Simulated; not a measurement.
# How the geometry moves the gap of ZrSe3 (P2_1/m), part 2 of 2

How far does the choice of cell move the gap? The case is ZrSe3 (P2_1/m).

r2SCAN, HSE06 and G0W0, plane waves, PAW. Known limits of the many-body steps: not at the basis limit; no spin-orbit coupling; coarse k mesh.

So far. Step 4 (r2SCAN at the relaxed cell): The gap is indirect, with the least direct gap 0.19 eV higher. Step 5 (HSE06 at the relaxed cell): The gap stands +0.43 eV against r2SCAN.

## (6) G0W0 at the relaxed cell

G0W0 replaces the xc potential by the self-energy, built once from these orbitals. Only a window of levels is corrected, while the sums run over the empty bands that the input names.

This step: G0W0 on r2SCAN, plane waves, PAW.

input.yaml

```yaml
crystal:
  lattice:
    - [5.5000495092, 0.0, -0.0111785677]
    - [0.0, 3.7811203329, 0.0]
    - [-1.2690214003, 0.0, 9.6517683427]
  atoms:
    - { symbol: Zr, position: [0.2855244907, 0.25, 0.652345877] }
    - { symbol: Zr, position: [0.7144755093, 0.75, 0.347654123] }
    - { symbol: Se, position: [0.762622682, 0.25, 0.5529194358] }
    - { symbol: Se, position: [0.237377318, 0.75, 0.4470805642] }
    - { symbol: Se, position: [0.460632126, 0.25, 0.1797260212] }
    - { symbol: Se, position: [0.539367874, 0.75, 0.8202739788] }
    - { symbol: Se, position: [0.8859519988, 0.25, 0.1775317961] }
    - { symbol: Se, position: [0.1140480012, 0.75, 0.8224682039] }
kpoints:
  mp_grid: { grid: [4, 4, 2] }
hamiltonian:
  xc: r2scan
scf:
  occupations: { method: fixed }
gw:
  n_empty_bands: 469
  ecut_chi: 102
  qp_bands: [v2, c2]
  qp_kpoints: band_edges
  screening: { model: contour_deformation }
```

On the command line:

```console
> dft run input.yaml --threads 3 --pin off --max-ram 92160MiB --backend cuda --events-out ev --progress --plain --runs-dir out --devices 1 --max-vram 13GiB
```

Numbers of over 12 decimals in the logs are rounded to 6 here.

The program printed:

```text
GPUs: using 1 of 1 available (devices: 1).
[...]
GPU FFT provider: cuFFT
GPU libraries: cuBLAS 13.8.2, cuFFT 12.4.0, cuSOLVER 12.3.4
Crystal: 8 atoms, lattice volume = 200.668 Å³
Basis set: ecut = 500 eV, 5067 PW (Γ), exchange–correlation on 180×120×288 points (64 copies of the dense FFT grid, shifted against one another)
Bands: 72, of which v1, the nominal top of the filled ones, is band 60 counted from 1 (59 counted from 0)
[...]
1    62     10.1389    -9.9855    -4.8192   -15.1362  0.7465    10.4734    10.4704  root
[...]
17    59      7.1787   -17.1918     1.8212   -15.0620  0.7431     6.8673     6.8701  root
    17    60      7.1787   -17.1918     1.8212   -15.0620  0.7431     6.8673     6.8701  root
    17    61      9.5984   -10.5069    -3.4771   -14.4852  0.7640    10.1052    10.0996  root
    17    62      9.5984   -10.5069    -3.4771   -14.4852  0.7640    10.1052    10.0996  root
[key lines of the parts left out:]
SCF converged after 8 iterations
Free energy (F): -41268.654018 eV
Fermi energy:    8.474417 eV
```

Elapsed: 35 s, on 1 × NVIDIA H100 80GB HBM3 (shared by 6 runs) with 3 threads of AMD EPYC 7R13 (Zen 3), shared host; peak memory 2.9 GiB.

Numbers from this step:

```
bands summed                                 : 529
RPA ε∞ on this mesh (eigenvalues)            : 5.188, 9.260, 11.13
plane waves in the screening matrix          : 477
G0W0 gap on the mesh                         : 1.483 eV
k of the valence top                         : 0, 0, 0
k of the conduction bottom                   : 0, 0, -0.5
starting gap on the mesh                     : 0.8505 eV
least direct G0W0 gap on the computed points : 1.500 eV
```

The gap on the mesh goes from 0.85 eV to 1.48 eV, a correction of +0.63 eV, though a band edge has moved to another state.

## (7) G0W0 at the given cell

input.yaml

```yaml
crystal:
  lattice:
    - [5.4109, 0.0, 0.0]
    - [0.0, 3.7488, 0.0]
    - [-1.2294209091, 0.0, 9.3636349901]
  atoms:
    - { symbol: Zr, position: [0.285, 0.25, 0.656] }
    - { symbol: Zr, position: [0.715, 0.75, 0.344] }
    - { symbol: Se, position: [0.762, 0.25, 0.554] }
    - { symbol: Se, position: [0.238, 0.75, 0.446] }
    - { symbol: Se, position: [0.456, 0.25, 0.174] }
    - { symbol: Se, position: [0.544, 0.75, 0.826] }
    - { symbol: Se, position: [0.888, 0.25, 0.169] }
    - { symbol: Se, position: [0.112, 0.75, 0.831] }
kpoints:
  mp_grid: { grid: [4, 4, 2] }
hamiltonian:
  xc: r2scan
scf:
  occupations: { method: fixed }
gw:
  n_empty_bands: 444
  ecut_chi: 102
  qp_bands: [v2, c2]
  qp_kpoints: band_edges
  screening: { model: contour_deformation }
```

The program printed:

```text
GPUs: using 1 of 1 available (devices: 1).
[...]
GPU FFT provider: cuFFT
GPU libraries: cuBLAS 13.8.2, cuFFT 12.4.0, cuSOLVER 12.3.4
Crystal: 8 atoms, lattice volume = 189.936 Å³
Basis set: ecut = 500 eV, 4769 PW (Γ), exchange–correlation on 160×120×288 points (64 copies of the dense FFT grid, shifted against one another)
Bands: 72, of which v1, the nominal top of the filled ones, is band 60 counted from 1 (59 counted from 0)
[...]
1    62     10.9543   -10.0455    -4.7781   -15.1308  0.7482    11.2639    11.2614  root
[...]
17    59      7.9319   -17.3170     1.8228   -15.2277  0.7439     7.6634     7.6655  root
    17    60      7.9319   -17.3170     1.8228   -15.2277  0.7439     7.6634     7.6655  root
    17    61     10.2469   -10.7604    -3.4333   -14.6685  0.7643    10.7269    10.7217  root
    17    62     10.2469   -10.7604    -3.4333   -14.6685  0.7643    10.7269    10.7217  root
[key lines of the parts left out:]
SCF converged after 8 iterations
Free energy (F): -41268.592387 eV
Fermi energy:    9.322633 eV
```

The job ended after 52 s (1 × NVIDIA H100 80GB HBM3 (shared by 6 runs) with 3 threads; peak memory 2.7 GiB; 96 s of CPU time).

This step gave:

```
bands summed                                 : 504
RPA ε∞ on this mesh (eigenvalues)            : 5.901, 10.89, 11.88
plane waves in the screening matrix          : 445
G0W0 gap on the mesh                         : 1.209 eV
k of the valence top                         : 0, 0, 0
k of the conduction bottom                   : -0.5, 0, 0
starting gap on the mesh                     : 0.6314 eV
least direct G0W0 gap on the computed points : 1.464 eV
```

The gap on the mesh goes from 0.63 eV to 1.21 eV, a correction of +0.58 eV. Between the two edge states, bare exchange in place of the xc potential would open the gap by 5.28 eV, and correlation takes back 4.70 eV.

## (8) Together

G0W0 rows are gaps on the mesh, lowered by the amount that the mesh misses the start's edges, a rough step that assumes the same correction there.

```csv
level,given cell (eV),relaxed cell (eV),change (eV)
r2SCAN,0.63,0.85,+0.22
HSE06,-,1.28,-
G0W0@r2SCAN,1.21,1.48,+0.27
```

## (9) What came out

```json
{
 "volume change": "+5.7 %",
 "r2SCAN, given cell": "0.63 eV",
 "r2SCAN, relaxed cell": "0.85 eV",
 "HSE06, relaxed cell": "1.28 eV",
 "G0W0@r2SCAN, relaxed cell": "1.48 eV",
 "G0W0@r2SCAN, given cell": "1.21 eV",
 "known limits": "not at the basis limit; no spin-orbit coupling; coarse k mesh"
}
```

Relaxation changes the volume by +5.7 % and the gap by +0.22 eV (r2SCAN) and +0.27 eV (G0W0@r2SCAN). Bands and cutoff are finite, so the gap is not at the basis limit. The miss can reach some tenths of an eV and take either sign; the mesh is an error of its own. The 4×4×2 mesh is coarse for this cell (its supercell is 15 Å along the shortest edge). The RPA ε∞ on it, from the r2SCAN start, is 5.90, 10.89 and 11.88; such meshes misread the long-range screening, most where the gap is narrow. The many-body steps are scalar-relativistic: spin-orbit coupling is not in them.

[Paths, hosts, dates, memory and timing lines, banners, echoed tables and standing remarks are left out of the program output.]

[Logs are printed without paths, hosts, clocks, repeated set-up lines and the standing remarks that a program may print on its own settings, such as how far it seeks lower states.]

[Runs of the session that timed out or met a known fault of the program may be left out.]

[Cells called generated may have been cut or substituted from an entry of the Crystallography Open Database or the Materials Project.]

[Hosts, paths, dates, database ids (printed as entryN), source tags and the programs' standing remarks are cut or masked in the printed files.]
